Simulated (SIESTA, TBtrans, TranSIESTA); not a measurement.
# Transport through 2 layers of MgO(001) between Fe(100) leads, part 2 of 2

The experiment to be met: epitaxial Fe/MgO/Fe(001) junctions reach 405 % at room temperature with 1.50 nm of MgO and 914 % at 3 K with 2.18 nm (Exceeding 400% tunnel magnetoresistance at room temperature in epitaxial Fe/MgO/Fe(001) junctions (2021), arXiv 2011.08739). How much does the conductance of 2 layers of MgO(001) between Fe(100) leads change when one lead's moments are turned? The current runs along the third cell vector; the first and last atoms are layers of the leads.

SIESTA 5.4.2, TranSIESTA 5.4.2 and TBtrans 5.4.2; PBE, numerical atomic orbitals (SZP), PseudoDojo norm-conserving files converted to PSML; Green functions with half-infinite leads (the session's first sound run).

So far, conductance (G₀): step 4 (T(E) at 0 V, case parallel) 0.0675.

## 6. The junction at zero bias, case antiparallel

This step: PBE, numerical atomic orbitals (SZP), PseudoDojo norm-conserving files converted to PSML; open system by non-equilibrium Green functions (TranSIESTA 5.4.2).

System of this step: 2 layers of MgO(001) between Fe(100) leads, antiparallel. The cell holds 20 atoms: 16 Fe, 2 O and 2 Mg. Cell: a = 2.830 Å, b = 2.830 Å, c = 27.645 Å, α = 90.0°, β = 90.0°, γ = 90.0°. Regions: left electrode layer, 6 atoms (6 Fe); scattering region, 8 atoms (4 Fe, 2 O and 2 Mg); right electrode layer, 6 atoms (6 Fe). The structure's axis is c.

Changed here: antiparallel.

DEV.fdf

```
SystemLabel DEV
NumberOfAtoms 20
NumberOfSpecies 3
%block ChemicalSpeciesLabel
  1 26 Fe
  2 8 O
  3 12 Mg
%endblock ChemicalSpeciesLabel
LatticeConstant 1.0 Ang
%block LatticeVectors
  2.830000 0.000000 0.000000
  0.000000 2.830000 0.000000
  0.000000 0.000000 27.645000
%endblock LatticeVectors
AtomicCoordinatesFormat Ang
%block AtomicCoordinatesAndAtomicSpecies
  0.000000 0.000000 0.707500 1
  1.415000 1.415000 2.122500 1
  0.000000 0.000000 3.537500 1
  1.415000 1.415000 4.952500 1
  0.000000 0.000000 6.367500 1
  1.415000 1.415000 7.782500 1
  0.000000 0.000000 9.197500 1
  1.415000 1.415000 10.612500 1
  1.415000 1.415000 12.772500 2
  0.000000 0.000000 12.772500 3
  0.000000 0.000000 14.872500 2
  1.415000 1.415000 14.872500 3
  0.000000 0.000000 17.032500 1
  1.415000 1.415000 18.447500 1
  0.000000 0.000000 19.862500 1
  1.415000 1.415000 21.277500 1
  0.000000 0.000000 22.692500 1
  1.415000 1.415000 24.107500 1
  0.000000 0.000000 25.522500 1
  1.415000 1.415000 26.937500 1
%endblock AtomicCoordinatesAndAtomicSpecies
%block DM.InitSpin
  1 2.50
  2 2.50
  3 2.50
  4 2.50
  5 2.50
  6 2.50
  7 2.50
  8 2.50
  13 -2.50
  14 -2.50
  15 -2.50
  16 -2.50
  17 -2.50
  18 -2.50
  19 -2.50
  20 -2.50
%endblock DM.InitSpin
XC.Functional GGA
XC.Authors PBE
PAO.BasisSize SZP
PAO.EnergyShift 0.01 Ry
PAO.SplitNorm 0.15
Mesh.Cutoff 300 Ry
ElectronicTemperature 300 K
Spin polarized
MaxSCFIterations 200
SCF.MustConverge true
SCF.DM.Tolerance 0.002
SCF.H.Tolerance 0.03 eV
TS.SCF.DM.Tolerance 0.0001
TS.SCF.H.Tolerance 2.205e-04 Ry
SCF.Mixer.Method Pulay
SCF.Mixer.Weight 0.05
SCF.Mixer.History 10
WriteMullikenPop 1
%block kgrid.MonkhorstPack
  10 0 0 0.0
  0 10 0 0.0
  0 0 2 0.0
%endblock kgrid.MonkhorstPack
%block TS.Elecs
  Left
  Right
%endblock TS.Elecs
%block TS.Elec.Left
  HS ELEC.TSHS
  DM-init bulk
  chemical-potential Left
  semi-inf-direction -A3
  electrode-position 1
  bulk true
  Eta 0.0001 eV
  Out-of-core true
  tbt.Out-of-core false
%endblock TS.Elec.Left
%block TS.Elec.Right
  HS ELECR.TSHS
  DM-init bulk
  chemical-potential Right
  semi-inf-direction +A3
  electrode-position end -1
  bulk true
  Eta 0.0001 eV
  Out-of-core true
  tbt.Out-of-core false
%endblock TS.Elec.Right
%block TS.ChemPots
  Left
  Right
%endblock TS.ChemPots
%block TS.ChemPot.Left
  mu V/2
  contour.eq
    begin
      C-Left
      T-Left
    end
%endblock TS.ChemPot.Left
%block TS.Contour.C-Left
  part circle
  from -110.0 eV + V/2 to -10 kT + V/2
  points 40
  method g-legendre
%endblock TS.Contour.C-Left
%block TS.Contour.T-Left
  part tail
  from prev to inf
  points 10
  method g-fermi
%endblock TS.Contour.T-Left
%block TS.ChemPot.Right
  mu -V/2
  contour.eq
    begin
      C-Right
      T-Right
    end
%endblock TS.ChemPot.Right
%block TS.Contour.C-Right
  part circle
  from -110.0 eV - V/2 to -10 kT - V/2
  points 40
  method g-legendre
%endblock TS.Contour.C-Right
%block TS.Contour.T-Right
  part tail
  from prev to inf
  points 10
  method g-fermi
%endblock TS.Contour.T-Right
TS.Elecs.Neglect.Principal true
TS.Contours.Eq.Pole 2.5 eV
%block TS.Contours.nEq
  neq
%endblock TS.Contours.nEq
%block TS.Contour.nEq.neq
  part line
  from -|V|/2 - 5 kT to |V|/2 + 5 kT
  delta 0.02 eV
  method mid-rule
%endblock TS.Contour.nEq.neq
Diag.ParallelOverK true
SaveElectrostaticPotential true
DM.UseSaveDM true
SolutionMethod transiesta
TS.Voltage 0 eV
TS.SCF.dQ.Converge false
TS.Contours.nEq.Eta 0.005 eV
```

Launch:

```sh
> OMP_NUM_THREADS=1 mpirun -n 4 siesta DEV.fdf > antiparallel.scf0.out
```

It took 10 min on 4 MPI ranks of Arm Neoverse V1, shared host; peak memory 0.93 GiB.

Numbers from this step:

```yaml
orbitals: 242
excess_charge_of_the_open_region: 0.0218 e
```

Mulliken moment by atom:

```tsv
atom	Mulliken moment (μB)
Fe1	2.14
Fe2	2.14
Fe3	2.14
Fe4	2.14
Fe5	2.16
Fe6	2.20
Fe7	2.55
Fe8	3.07
O9	0.04
Mg10	-0.09
O11	-0.04
Mg12	0.09
Fe13	-3.07
Fe14	-2.55
Fe15	-2.20
Fe16	-2.16
Fe17	-2.14
Fe18	-2.14
Fe19	-2.14
Fe20	-2.14
```

The open region is not held to a fixed charge; it ends 0.022 electron over neutrality, which is small. The largest force on an atom between the electrode layers and over 3 Å from them is 1.2 eV/Å, so this geometry lies well off its minimum at this level.

## 7. T(E) at 0 V, case antiparallel

This step: PBE, numerical atomic orbitals (SZP), PseudoDojo norm-conserving files converted to PSML; open system by non-equilibrium Green functions (TBtrans 5.4.2).

TBT.fdf

```
TS.Voltage 0 eV
%block TBT.k
  18 0 0 0.0
  0 18 0 0.0
  0 0 1 0.0
%endblock TBT.k
%block TBT.Contour.line
  from -1.02 eV to 1.02 eV
  delta 0.04 eV
  method mid-rule
%endblock TBT.Contour.line
TBT.T.Bulk true
TBT.DOS.Gf true
TBT.T.Eig 0
TBT.Elecs.Eta 0.0001 eV
%include DEV.fdf
```

Launch:

```sh
> OMP_NUM_THREADS=1 mpirun -n 4 tbtrans TBT.fdf > antiparallel.tbt0.out
```

Wall time 3.6 min (4 MPI ranks); peak memory 0.26 GiB.

Numbers from this step:

* transmission of spin up: 0.02489
* transmission of spin down: 0.02489
* conductance: 0.02017 G₀
* conductance per area: 1.95e13 S/m²

Each spin. Transmission, up = down against energy, zero at the Fermi level:

```tsv
energy (eV)	transmission, up = down
-1.000	0.00804
-0.920	0.00955
-0.880	0.0145
-0.800	0.0147
-0.720	0.0140
-0.640	0.0166
-0.600	0.0145
-0.520	0.0124
-0.440	0.00941
-0.360	0.00939
-0.320	0.00866
-0.240	0.00783
-0.160	0.00994
-0.120	0.0119
-0.040	0.0222
0.000	0.0249
0.040	0.0221
0.120	0.00424
0.160	0.00426
0.240	0.00198
0.320	0.00221
0.360	0.00244
0.440	0.00280
0.520	0.00407
0.600	0.00598
0.640	0.00598
0.720	0.00697
0.800	0.0110
0.880	0.0118
0.920	0.0124
1.000	0.0138
```

The conductance is 0.0202 G0, 0.30 times that of the case parallel. That is a thermal mean; T at the Fermi level itself gives 0.0249 G0, and T(E) is not smooth near it. Per area that is a resistance of 0.0512 Ω µm².

## 8. Magnetoresistance

This step: magnetoresistance from the two alignments (SIESTA post-processed).

The two alignments give the magnetoresistance, (G parallel − G antiparallel) / G antiparallel.

Numbers from this step:

```
conductance, parallel     : 0.06753 G₀
conductance, antiparallel : 0.02017 G₀
magnetoresistance         : 234.7 %
```

## 9. Results

- conductance, parallel: 0.0675 G₀
- conductance, antiparallel: 0.0202 G₀
- magnetoresistance: 235 %

Turning one lead's moments takes the conductance from 0.0675 to 0.0202 G0, a magnetoresistance of (0.06753 − 0.02017) / 0.02017 = 235 %. Against the measured 405 to 914 %, the computed 235 % is smaller; this barrier is thinner than the samples' or passes states at interface resonances, which this mesh samples only roughly. In the case parallel the junction passes 4.9 % of what the lead's channels allow. Its spin polarisation (up − down)/(up + down) at the Fermi level is -22 %, and it runs from -22 to 68 % within 0.08 eV. The geometry stands as built, unrelaxed; at zero bias the first case bears forces up to 1.2 eV/Å on atoms away from the electrode layers. In the case antiparallel T(E), summed over spins, doesn't run one way near the Fermi level; it lies from 0.0046 to 0.050 within 0.08 eV. The transverse mesh and the energy step were not refined, so the conductance is not shown to be converged. TranSIESTA warns that the electrodes have fewer than the 20 k-points along the current that it recommends. The barrier is strained to the lead's lattice, with one termination and registry; semilocal functionals give it too small a gap. Moments are collinear throughout. Of the session's 8 records, 1 is not shown: repeated electrode runs and relaxations, cycles of the same form as earlier ones, some side tests of settings, or summaries that rest on unsound runs.

[Logs are printed without paths, hosts, clocks, repeated set-up lines and the standing remarks that a program may print on its own settings, such as how far it seeks lower states.]

[Hosts, paths, dates, database ids (printed as entryN), source tags and the programs' standing remarks are cut or masked in the printed files.]
